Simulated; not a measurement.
## The self-interstitial P_i (4-fold void) in BP (F-43m) at charge 0

How does the lattice of BP (F-43m) respond to P_i (4-fold void) at charge 0, and which states lie at the filling edge? The model is a cell of 54 host atoms with 1 P put in.

Method: plane-wave PAW DFT, r2SCAN; relaxation and single points of a defect supercell.

## (1) Set-up

The cell holds 55 atoms: 27 B and 28 P. Cell: a = 9.623 Å, b = 9.623 Å, c = 9.623 Å, α = 60.0°, β = 60.0°, γ = 60.0°. It derives from BP (space group F-43m). Nearest the centre at fractional (0.750, 0.083, 0.750): P55 at 0.00 Å, B41 at 1.96 Å, B5 at 1.96 Å, B37 at 1.96 Å, B47 at 1.96 Å, P52 at 2.27 Å, P36 at 2.27 Å, P54 at 2.27 Å.

Known beforehand: the electronic dielectric constant, 9.31, and the static one, 9.42, computed on the host (DFPT, PBEsol, on the r2SCAN cell), and a cell off the functional's own equilibrium shifts the ionic part.

The cell's shortest repeat is 9.6 Å.

The total moment is held at 1 μB.

## (2) Relaxation, r2SCAN

Random displacements of about 0.05 Å break the site symmetry at the start, so that the relaxation can reach a distorted minimum if there is one. Forces are taken on a 2×2×2 shifted mesh. The electron count is odd, so at least one spin is unpaired; this run locks the moment at 1 μB.

File q0_M1.relax/input.yaml:

```yaml
crystal:
  lattice:
    - [0.0, 6.80455623, 6.80455623]
    - [6.80455623, 0.0, 6.80455623]
    - [6.80455623, 6.80455623, 0.0]
  atoms:
    - { symbol: B, position: [0.0, 0.0, 0.0] }
    - { symbol: P, position: [0.25, 0.25, 0.25] }
    - { symbol: B, position: [0.0, 0.0, 0.33333333] }
    - { symbol: P, position: [0.25, 0.25, 0.58333333] }
    - { symbol: B, position: [0.0, 0.0, 0.66666667] }
    - { symbol: P, position: [0.25, 0.25, 0.91666667] }
    - { symbol: B, position: [0.0, 0.33333333, 0.0] }
    - { symbol: P, position: [0.25, 0.58333333, 0.25] }
    - { symbol: B, position: [0.0, 0.33333333, 0.33333333] }
    - { symbol: P, position: [0.25, 0.58333333, 0.58333333] }
    - { symbol: B, position: [0.0, 0.33333333, 0.66666667] }
    - { symbol: P, position: [0.25, 0.58333333, 0.91666667] }
    - { symbol: B, position: [0.0, 0.66666667, 0.0] }
    - { symbol: P, position: [0.25, 0.91666667, 0.25] }
    - { symbol: B, position: [0.0, 0.66666667, 0.33333333] }
    - { symbol: P, position: [0.25, 0.91666667, 0.58333333] }
    - { symbol: B, position: [0.0, 0.66666667, 0.66666667] }
    - { symbol: P, position: [0.25, 0.91666667, 0.91666667] }
    - { symbol: B, position: [0.33333333, 0.0, 0.0] }
    - { symbol: P, position: [0.58333333, 0.25, 0.25] }
    - { symbol: B, position: [0.33333333, 0.0, 0.33333333] }
    - { symbol: P, position: [0.58333333, 0.25, 0.58333333] }
    - { symbol: B, position: [0.33333333, 0.0, 0.66666667] }
    - { symbol: P, position: [0.58333333, 0.25, 0.91666667] }
    - { symbol: B, position: [0.33333333, 0.33333333, 0.0] }
    - { symbol: P, position: [0.58333333, 0.58333333, 0.25] }
    - { symbol: B, position: [0.33333333, 0.33333333, 0.33333333] }
    - { symbol: P, position: [0.58333333, 0.58333333, 0.58333333] }
    - { symbol: B, position: [0.33333333, 0.33333333, 0.66666667] }
    - { symbol: P, position: [0.58333333, 0.58333333, 0.91666667] }
    - { symbol: B, position: [0.33333333, 0.66666667, 0.0] }
    - { symbol: P, position: [0.58333333, 0.91666667, 0.25] }
    - { symbol: B, position: [0.33333333, 0.66666667, 0.33333333] }
    - { symbol: P, position: [0.58333333, 0.91666667, 0.58333333] }
    - { symbol: B, position: [0.33333333, 0.66666667, 0.66666667] }
    - { symbol: P, position: [0.58333333, 0.91666667, 0.91666667] }
    - { symbol: B, position: [0.66666667, 0.0, 0.0] }
    - { symbol: P, position: [0.91666667, 0.25, 0.25] }
    - { symbol: B, position: [0.66666667, 0.0, 0.33333333] }
    - { symbol: P, position: [0.91666667, 0.25, 0.58333333] }
    - { symbol: B, position: [0.66666667, 0.0, 0.66666667] }
    - { symbol: P, position: [0.91666667, 0.25, 0.91666667] }
    - { symbol: B, position: [0.66666667, 0.33333333, 0.0] }
    - { symbol: P, position: [0.91666667, 0.58333333, 0.25] }
    - { symbol: B, position: [0.66666667, 0.33333333, 0.33333333] }
    - { symbol: P, position: [0.91666667, 0.58333333, 0.58333333] }
    - { symbol: B, position: [0.66666667, 0.33333333, 0.66666667] }
    - { symbol: P, position: [0.91666667, 0.58333333, 0.91666667] }
    - { symbol: B, position: [0.66666667, 0.66666667, 0.0] }
    - { symbol: P, position: [0.91666667, 0.91666667, 0.25] }
    - { symbol: B, position: [0.66666667, 0.66666667, 0.33333333] }
    - { symbol: P, position: [0.91666667, 0.91666667, 0.58333333] }
    - { symbol: B, position: [0.66666667, 0.66666667, 0.66666667] }
    - { symbol: P, position: [0.91666667, 0.91666667, 0.91666667] }
    - { symbol: P, position: [0.75, 0.083333, 0.75] }
  host:
    repeats: [3, 3, 3]
    atoms:
      - { symbol: B, position: [0.0, 0.0, 0.0] }
      - { symbol: P, position: [0.75, 0.75, 0.75] }
basis:
  ecutwfc: 500
  xc_grid: 2
hamiltonian:
  xc: r2scan
  pseudopotentials: { kind: paw, paw: { folder: soft_1 } }
kpoints:
  mp_grid: { grid: [2, 2, 2], shift: [0.5, 0.5, 0.5] }
magnetization:
  spin_polarized: true
  initial_magnetization: 1
  spin_locking: { lock_magnetization: hard }
scf:
  occupations: { method: fixed }
  max_iter: 80
output:
  forces: true
  charged_corrections:
    epsilon: 9.31
    static_epsilon: 9.42
    defect_position: [0.75, 0.083333, 0.75]
relax:
  f_tol: 0.02
  max_steps: 80
  random_displacement: { amplitude: 0.05, seed: 5220 }
checkpoint:
  write: "../q0_M1.relax.run"
  compress: false
  write_wavefunctions: true
  write_every: 100000
```

Command:

```console
$ dft run input.yaml --threads 4 --pin off --max-ram 7536MiB --backend cpu --events-out ev --progress --plain --runs-dir out
```

Numbers of over 12 decimals in the logs are rounded to 6 here.

Output:

```text
[... repeated set-up lines and file paths are left out, and long positions are rounded to six places ...]
Warning: This run holds its total moment fixed (magnetization.spin_locking.lock_magnetization: hard) and mixes its density by anderson or broyden (scf.mixing.algorithm, typed or taken by auto). [...]
Engine: dft, aarch64-unknown-linux-gnu
Pseudopotentials: kind: paw
Pseudopotential: B, paw, valence charge 3, recommended cutoff 500 eV (meta_gga), soft_1/B.paw
Pseudopotential: P, paw, valence charge 5, recommended cutoff 500 eV (meta_gga), soft_1/P.paw
Functional definition: r2SCAN
  parameter k0 = 0.174
  parameter k1 = 0.065
  parameter a1 = 4.9479
  exchange = r2scan_x(k0 = k0, k1 = k1, a1 = a1)
  correlation = r2scan_c
Crystal: 55 atoms, lattice volume = 630.129 Å³
Basis set: ecut = 500 eV, 16049 PW (Γ), exchange–correlation on 144×144×144 points (8 copies of the dense FFT grid, shifted against one another)
Bands: 166, of which v1, the nominal top of the filled ones, is band 111 counted from 1 (110 counted from 0)
Symmetry: 1 space group operations
k-points: 4 of 8 (time reversal used)
Non-local potential: B, projectors of the file, l = 0: 2, l = 1: 2, l = 2: 1
Non-local potential: P, projectors of the file, l = 0: 2, l = 1: 2, l = 2: 1
PAW form: soft (Blöchl's): semilocal exchange-correlation on the pseudo side does not see the compensation charge
PAW frozen core: B, regenerated for the run's functional (the file was generated under x = pbe(κ = 0.804, μ = 0.219515), c = pbe(β = 0.066725))
PAW frozen core: P, regenerated for the run's functional (the file was generated under x = pbe(κ = 0.804, μ = 0.219515), c = pbe(β = 0.066725))
PAW one-centre angular grid: B, 302 points (default); XC on 223 of its mesh's 2233 points in the sphere
PAW one-centre angular grid: P, 302 points (default); XC on 160 Gauss nodes
Initial density: superposition of atomic densities (chi_scale 0.1, normalization cell)
Starting moments: Σ|m| = 1 μB on 55 of 55 sites
Initial wavefunctions: pseudopotential atomic-orbital guess
Functional: x = r2scan, c = r2scan; τ floored in thin density (d = 2e-4 eV/Å³)
SCF iter   1: F=—  HF=-25506.105715 eV  |F-HF|=—  |Δ(HF+E_count)|=         —  Δρ=4.21e-2 (↑4.18e-2 ↓4.21e-2)  dr2=4.79e1  dr2_τ=1.44e0  dr2_m=7.72e-3  M=1.000 μB ∫|m|=1.000 μB  β_m=1.20  ethr=3.10e-3  ⟨swp⟩=6.8  Hψ=5178  notcnv=0  defer=424
preconditioner: auto → Resta (q_TF=auto, 2.291 Å⁻¹)  ε∞=4.5  [insulator: Δε(μ)=0.010 eV  Ē_g=11.740 eV  n_scr=136 (ndim 8)  ℏωp=22.0 eV  f_vac=0.000  ε∞_Penn≈4.5]
spin=Collinear: Resta preconditioning applied to the charge; magnetization (m = ρ↑ − ρ↓) channel mixes plain (no charge-response kernel on spin).
SCF iter   2: F=—  HF=-25499.728004 eV  |F-HF|=—  |Δ(HF+E_count)|=    6.38e0  Δρ=2.90e-2 (↑2.90e-2 ↓2.90e-2)  dr2=2.16e1  dr2_τ=4.61e-2  dr2_m=4.60e-4  M=1.000 μB ∫|m|=1.018 μB  β_m=1.20  ethr=3.10e-3  ⟨swp⟩=2.0  Hψ=2053  notcnv=0  defer=420  κ⁻¹=1.0e0(r=1)
SCF iter   3: F=—  HF=-25496.424733 eV  |F-HF|=—  |Δ(HF+E_count)|=    3.30e0  Δρ=1.02e-2 (↑1.02e-2 ↓1.02e-2)  dr2=2.44e0  dr2_τ=1.01e-2  dr2_m=1.29e-4  M=1.000 μB ∫|m|=1.071 μB  β_m=1.20  ethr=3.10e-3  ⟨swp⟩=2.1  Hψ=1857  notcnv=0  defer=418  κ⁻¹=6.5e-2(r=2)
SCF iter   4: F=—  HF=-25496.322430 eV  |F-HF|=—  |Δ(HF+E_count)|=   1.02e-1  Δρ=5.10e-3 (↑5.07e-3 ↓5.10e-3)  dr2=6.73e-1  dr2_τ=2.06e-3  dr2_m=3.53e-5  M=1.000 μB ∫|m|=1.071 μB  β_m=1.20  ethr=1.10e-3  ⟨swp⟩=2.8  Hψ=1769  notcnv=0  defer=427  κ⁻¹=7.0e-3(r=3)
SCF iter   5: F=—  HF=-25496.292881 eV  |F-HF|=—  |Δ(HF+E_count)|=   2.95e-2  Δρ=9.68e-4 (↑9.13e-4 ↓9.68e-4)  dr2=1.69e-2  dr2_τ=4.19e-4  dr2_m=6.95e-5  M=1.000 μB ∫|m|=1.050 μB  β_m=1.20  ethr=3.05e-4  ⟨swp⟩=3.0  Hψ=1949  notcnv=0  defer=427  κ⁻¹=9.8e-5(r=4)
SCF iter   6: F=—  HF=-25496.297354 eV  |F-HF|=—  |Δ(HF+E_count)|=   4.47e-3  Δρ=5.74e-4 (↑5.74e-4 ↓5.37e-4)  dr2=3.98e-3  dr2_τ=8.32e-5  dr2_m=2.12e-5  M=1.000 μB ∫|m|=1.058 μB  β_m=1.20  ethr=7.64e-6  ⟨swp⟩=3.4  Hψ=1595  notcnv=0  defer=428  κ⁻¹=4.4e-5(r=5)
SCF iter   7: F=—  HF=-25496.299123 eV  |F-HF|=—  |Δ(HF+E_count)|=   1.77e-3  Δρ=3.11e-4 (↑3.11e-4 ↓3.10e-4)  dr2=1.21e-3  dr2_τ=3.23e-5  dr2_m=2.01e-6  M=1.000 μB ∫|m|=1.057 μB  β_m=1.20  ethr=1.80e-6  ⟨swp⟩=2.9  Hψ=2131  notcnv=0  defer=428  κ⁻¹=1.7e-5(r=6)
SCF iter   8: F=—  HF=-25496.299893 eV  |F-HF|=—  |Δ(HF+E_count)|=   7.70e-4  Δρ=6.16e-5 (↑5.77e-5 ↓6.16e-5)  dr2=5.52e-5  dr2_τ=7.12e-7  dr2_m=1.58e-6  M=1.000 μB ∫|m|=1.055 μB  β_m=1.20  ethr=5.47e-7  ⟨swp⟩=2.5  Hψ=2050  notcnv=0  defer=428  κ⁻¹=2.9e-6(r=7)
SCF iter   9: F=—  HF=-25496.299935 eV  |F-HF|=—  |Δ(HF+E_count)|=   4.15e-5  Δρ=2.21e-5 (↑2.14e-5 ↓2.21e-5)  dr2=1.05e-5  dr2_τ=2.40e-7  dr2_m=9.97e-8  M=1.000 μB ∫|m|=1.055 μB  β_m=1.20  ethr=4.52e-9  ⟨swp⟩=5.1  Hψ=3792  notcnv=0  κ⁻¹=4.6e-7(r=8)
SCF iter  10: F=—  HF=-25496.299931 eV  |F-HF|=—  |Δ(HF+E_count)|=   4.29e-6  Δρ=8.87e-6 (↑8.87e-6 ↓8.44e-6)  dr2=1.13e-6  dr2_τ=9.38e-8  dr2_m=3.44e-8  M=1.000 μB ∫|m|=1.056 μB  β_m=1.20  ethr=4.52e-9  ⟨swp⟩=4.9  Hψ=3633  notcnv=0  κ⁻¹=1.0e-7(r=8)
SCF iter  11: F=-25496.299929 eV  HF=-25496.299929 eV  |F-HF|=4.30e-7  |Δ(HF+E_count)|=   1.23e-6  Δρ=4.42e-6 (↑4.42e-6 ↓4.39e-6)  dr2=2.93e-7  dr2_τ=3.25e-8  dr2_m=3.18e-9  M=1.000 μB ∫|m|=1.056 μB  ethr=5.10e-10  ⟨swp⟩=3.1  Hψ=2768  notcnv=0
SCF 1 converged in 11 iterations: F = -25496.299929 eV  dr2 = 2.93e-7
  greatest PAW one-centre occupation: 0.852 electrons in one spin orbital (limit 2), on the P atom at site 54 (counted from 0), in its partial waves of l = 0
relax step   1: F+E_penalty+E_count = -25496.29992904 eV  Δ(F+E_penalty+E_count) = +0.000e0 eV  max|allowed force component| = 3.350e0 eV/Å  Δτ_max = 0.0000 Å  (11 SCF iters, dr2 threshold 1.00e-5 eV, accepted)
[... the SCF cycles and remarks between the steps are left out from here to the last step ...]
relax step   2: F+E_penalty+E_count = -25497.97593506 eV  Δ(F+E_penalty+E_count) = -1.676e0 eV  max|allowed force component| = 1.835e0 eV/Å  Δτ_max = 0.0707 Å  (7 SCF iters, dr2 threshold 1.00e-4 eV, accepted)
relax step   3: F+E_penalty+E_count = -25498.77112179 eV  Δ(F+E_penalty+E_count) = -7.952e-1 eV  max|allowed force component| = 1.370e0 eV/Å  Δτ_max = 0.2000 Å  (8 SCF iters, dr2 threshold 1.00e-4 eV, accepted)
relax step   4: F+E_penalty+E_count = -25499.09110162 eV  Δ(F+E_penalty+E_count) = -3.200e-1 eV  max|allowed force component| = 1.535e0 eV/Å  Δτ_max = 0.2000 Å  (8 SCF iters, dr2 threshold 1.00e-4 eV, accepted)
[...]
SCF iter   2: F=—  HF=-25501.437397 eV  |F-HF|=—  |Δ(HF+E_count)|=   4.99e-3  Δρ=3.95e-4 (↑3.73e-4 ↓3.95e-4)  dr2=2.99e-3  dr2_τ=8.22e-6  dr2_m=2.37e-5  M=1.000 μB ∫|m|=1.125 μB  β_m=1.20  ethr=2.84e-6  ⟨swp⟩=3.5  Hψ=2325  notcnv=0  defer=428  κ⁻¹=1.0e0(r=1)
SCF iter   3: F=—  HF=-25501.437211 eV  |F-HF|=—  |Δ(HF+E_count)|=   1.86e-4  Δρ=2.15e-4 (↑2.15e-4 ↓2.13e-4)  dr2=7.33e-4  dr2_τ=2.53e-6  dr2_m=3.97e-6  M=1.000 μB ∫|m|=1.126 μB  β_m=1.20  ethr=1.35e-6  ⟨swp⟩=2.6  Hψ=1812  notcnv=0  defer=428  κ⁻¹=2.2e-1(r=2)
SCF iter   4: F=—  HF=-25501.437295 eV  |F-HF|=—  |Δ(HF+E_count)|=   8.33e-5  Δρ=8.93e-5 (↑8.61e-5 ↓8.93e-5)  dr2=1.15e-4  dr2_τ=4.21e-7  dr2_m=2.18e-6  M=1.000 μB ∫|m|=1.126 μB  β_m=1.20  ethr=3.32e-7  ⟨swp⟩=2.5  Hψ=1809  notcnv=0  defer=428  κ⁻¹=1.6e-2(r=3)
SCF iter   5: F=—  HF=-25501.437331 eV  |F-HF|=—  |Δ(HF+E_count)|=   3.61e-5  Δρ=3.72e-5 (↑3.72e-5 ↓3.45e-5)  dr2=1.91e-5  dr2_τ=1.41e-7  dr2_m=5.19e-7  M=1.000 μB ∫|m|=1.126 μB  β_m=1.20  ethr=5.22e-8  ⟨swp⟩=2.9  Hψ=1844  notcnv=0  defer=428  κ⁻¹=5.6e-3(r=4)
SCF iter   6: F=—  HF=-25501.437125 eV  |F-HF|=—  |Δ(HF+E_count)|=   2.05e-4  Δρ=1.38e-5 (↑1.38e-5 ↓1.33e-5)  dr2=3.43e-6  dr2_τ=1.84e-8  dr2_m=1.21e-7  M=1.000 μB ∫|m|=1.126 μB  β_m=1.20  ethr=8.62e-9  ⟨swp⟩=2.1  Hψ=1924  notcnv=0  defer=428  κ⁻¹=7.3e-4(r=5)
SCF iter   7: F=—  HF=-25501.437127 eV  |F-HF|=—  |Δ(HF+E_count)|=   1.70e-6  Δρ=6.70e-6 (↑6.20e-6 ↓6.70e-6)  dr2=9.07e-7  dr2_τ=4.06e-9  dr2_m=1.07e-8  M=1.000 μB ∫|m|=1.126 μB  β_m=1.20  ethr=1.55e-9  ⟨swp⟩=3.0  Hψ=1850  notcnv=0  defer=428  κ⁻¹=1.2e-4(r=6)
SCF iter   8: F=—  HF=-25501.437128 eV  |F-HF|=—  |Δ(HF+E_count)|=   4.03e-7  Δρ=2.62e-6 (↑2.53e-6 ↓2.62e-6)  dr2=1.12e-7  dr2_τ=1.20e-9  dr2_m=3.75e-9  M=1.000 μB ∫|m|=1.126 μB  β_m=1.20  ethr=4.10e-10  ⟨swp⟩=2.2  Hψ=1832  notcnv=0  defer=428  κ⁻¹=2.4e-5(r=7)
SCF iter   9: F=—  HF=-25501.437128 eV  |F-HF|=—  |Δ(HF+E_count)|=   7.01e-8  Δρ=1.26e-6 (↑1.26e-6 ↓1.21e-6)  dr2=3.05e-8  dr2_τ=2.10e-10  dr2_m=2.85e-10  M=1.000 μB ∫|m|=1.126 μB  β_m=1.20  ethr=4.52e-11  ⟨swp⟩=5.0  Hψ=3678  notcnv=0  κ⁻¹=4.9e-6(r=8)
SCF iter  10: F=-25501.437128 eV  HF=-25501.437128 eV  |F-HF|=2.72e-9  |Δ(HF+E_count)|=   1.74e-8  Δρ=4.95e-7 (↑4.95e-7 ↓4.79e-7)  dr2=3.83e-9  dr2_τ=4.72e-11  dr2_m=2.18e-10  M=1.000 μB ∫|m|=1.126 μB  ethr=1.38e-11  ⟨swp⟩=4.0  Hψ=3156  notcnv=0
SCF 22 converged in 10 iterations: F = -25501.437128 eV  dr2 = 3.83e-9
relax step  22: F+E_penalty+E_count = -25501.43712764 eV  Δ(F+E_penalty+E_count) = -1.617e-4 eV  max|allowed force component| = 1.846e-2 eV/Å  Δτ_max = 0.0024 Å  (10 SCF iters, accepted)
NSCF: frozen V_eff on 4 k-points
the band table was solved once a step of the walk had ended and its energy, with any forces and stress, was formed, with the checks that follow a solve (7837 applications of the Hamiltonian). They found nothing against the state; [...]
iter 1 solved again at ethr=1.73e-12 eV; its pass at ethr=3.10e-3 eV (dr2=3.82e-9 eV) is discarded
SCF iter   1: F=—  HF=-25501.437128 eV  |F-HF|=—  |Δ(HF+E_count)|=         —  Δρ=4.94e-7 (↑4.94e-7 ↓4.79e-7)  dr2=3.82e-9  dr2_τ=4.72e-11  dr2_m=2.15e-10  M=1.000 μB ∫|m|=1.126 μB  β_m=1.20  ethr=1.73e-12  ⟨swp⟩=2.4  Hψ=4569  notcnv=0
SCF iter   2: F=-25501.437128 eV  HF=-25501.437128 eV  |F-HF|=1.43e-9  |Δ(HF+E_count)|=   2.00e-9  Δρ=3.53e-7 (↑3.53e-7 ↓3.45e-7)  dr2=2.32e-9  dr2_τ=1.24e-11  dr2_m=2.18e-11  M=1.000 μB ∫|m|=1.126 μB  ethr=1.73e-12  ⟨swp⟩=3.0  Hψ=2266  notcnv=0
SCF 23 converged in 2 iterations: F = -25501.437128 eV  dr2 = 2.32e-9
NSCF: frozen V_eff on 4 k-points
the band table was solved once a step of the walk had ended and its energy, with any forces and stress, was formed, with the checks that follow a solve (4888 applications of the Hamiltonian). They found nothing against the state; [...]
SCF converged after 2 iterations
Stability not checked: this state was not tested for a lower state beside it, because the mixer in use, unlike msr1, does not test its closes by its own steps (another_mixer; see scf.mixing.algorithm and scf.lower_state_search)
Magnetization: 1.0000 μB (111.0000 up, 110.0000 down)
Absolute magnetization: 1.1287 μB (∫|ρ↑−ρ↓|, with the PAW one-centre terms)
Spin contamination: 0.0075 ħ² per cell (⟨S²⟩ above its minimum at these occupations)
Per-site moments (μB) at R_I (Å): [(0.00709302, 0.780071), (0.000364275, 0.805798), (0.010208, 0.790654), [... 52 left out ...]
Free energy (F): -25501.437128 eV
Harris-Foulkes:  -25501.437128 eV  (|F-HF|=1.43e-9)
Internal energy: -25501.437128 eV  (E = F + TS)
E sigma→0 (E₀):  -25501.437128 eV
Fermi energy:    10.067804 (↑ 10.098487, ↓ 9.695543) eV
--- Per-component energies (eV) ---
  E_band       = 581.668432
  E_kinetic    = 3366.716189
  E_local      = -1668.517157  (includes V_loc(G=0)·N_el)
  E_nonlocal   = 1085.532717
  E_hartree    = 486.404879
  E_xc         = -2821.583640
  E_vxc        = -3027.388909  (∫ρ·V_xc dr)
  E_paw        = -17999.542973  (= ΣΔE_a)
  E_vpaw       = -285.228557  (= ΣTr[D̂ρ^β])
  E_aug_tail   = 0.000007  (compensation charges beyond the density's cutoff)
  E_vtau       = 137.744382  (kinetic-family band-sum trace: ∫τ·v_τ [+ j·A + Jᵃ·Aᵃ] dr)
  E_ewald      = -7947.405626
  E_core_change = -3.041523  (= ΣΔE_core)
  E_smearing   = -0.000000  (= −TS)
  E_closure    = 0.000000  (closes the sum)
  Σ components = -25501.437128   (vs F -25501.437128, Δ=0.00e0)
--- Forces (eV/Å), atoms counted from 1 ---
  atom   1  B      0.00012769    -0.00135870    -0.00275426
  atom   2  P     -0.00044814     0.00347239    -0.00494216
  [... 2 atoms left out ...]
  atom   5  B      0.00200481     0.00039548     0.00254250
  [... 16 atoms left out ...]
  atom  22  P      0.00021303     0.00572236    -0.00436322
  [... 1 atom left out ...]
  atom  24  P     -0.00885249     0.00333921    -0.00334471
  [... 11 atoms left out ...]
  atom  36  P     -0.00688080     0.00681241    -0.01548503
  atom  37  B     -0.00035264     0.00520611    -0.00020568
  [... 3 atoms left out ...]
  atom  41  B     -0.00091555     0.00036481     0.00068001
  [... 5 atoms left out ...]
  atom  47  B      0.00560602    -0.00220567     0.00212354
  [... 4 atoms left out ...]
  atom  52  P      0.00461243     0.00279914    -0.00718815
  [... 1 atom left out ...]
  atom  54  P     -0.00290720    -0.00580630    -0.00749673
  atom  55  P      0.00765271    -0.00333281     0.01839579
  max |Σ_I F_I| component: 3.11e-3 eV/Å
--- Band table (eV; the first three rows and the last of 8) ---
  k-point 0 ↑: bands = ["-7.0913", "-6.0993", "-5.5842", "-5.2681", [... 158 left out ...] "16.4682", "16.6157", "16.7246", "16.8411"]
  k-point 1 ↑: bands = ["-6.8793", "-6.3025", "-5.9354", "-5.5472", [... 158 left out ...] "15.8808", "16.0015", "16.0498", "16.0911"]
  [... further k-points left out ...]
--- Relaxed structure (22 steps of the walk, 17 accepted, 0 SCFs on fresh bases) ---
  F+E_penalty+E_count = -25501.43712764 eV   max|allowed force component| = 1.846e-2 eV/Å
  atoms:
    - { symbol: B, position: [-0.002851, 0.002267, -0.001257] }
    - { symbol: P, position: [0.253853, 0.250790, 0.247320] }
    [... 2 atoms left out ...]
    - { symbol: B, position: [0.006994, 0.002411, 0.662136] }
    [... 16 atoms left out ...]
    - { symbol: P, position: [0.590597, 0.263197, 0.565910] }
    [... 1 atom left out ...]
    - { symbol: P, position: [0.589923, 0.261274, 0.915040] }
    [... 11 atoms left out ...]
    - { symbol: P, position: [0.527621, 0.851225, 0.939738] }
    - { symbol: B, position: [0.687381, 0.013072, -0.000395] }
    [... 3 atoms left out ...]
    - { symbol: B, position: [0.688732, 0.018727, 0.633393] }
    [... 5 atoms left out ...]
    - { symbol: B, position: [0.673047, 0.340022, 0.660342] }
    [... 4 atoms left out ...]
    - { symbol: P, position: [0.927706, 0.918914, 0.575198] }
    [... 1 atom left out ...]
    - { symbol: P, position: [0.925614, 0.917827, 0.912469] }
    - { symbol: P, position: [0.599672, 0.047667, 0.848127] }
```

Elapsed: 24 min, on 4 threads of Arm Neoverse V1, shared host; peak memory 3.6 GiB; 1.6 h of CPU time.

(Continued in part 2 of 2.)

[Logs are printed without paths, hosts, clocks, repeated set-up lines and the standing remarks that a program may print on its own settings, such as how far it seeks lower states.]

[Hosts, paths, dates, database ids (printed as entryN), source tags and the programs' standing remarks are cut or masked in the printed files.]

[A defect's name tells the site on which it was built; relaxed atoms can leave that site.]

[For some hosts the program warned that the k-mesh of the response run may be too coarse for force constants and the static dielectric constant; such warnings are not shown here.]
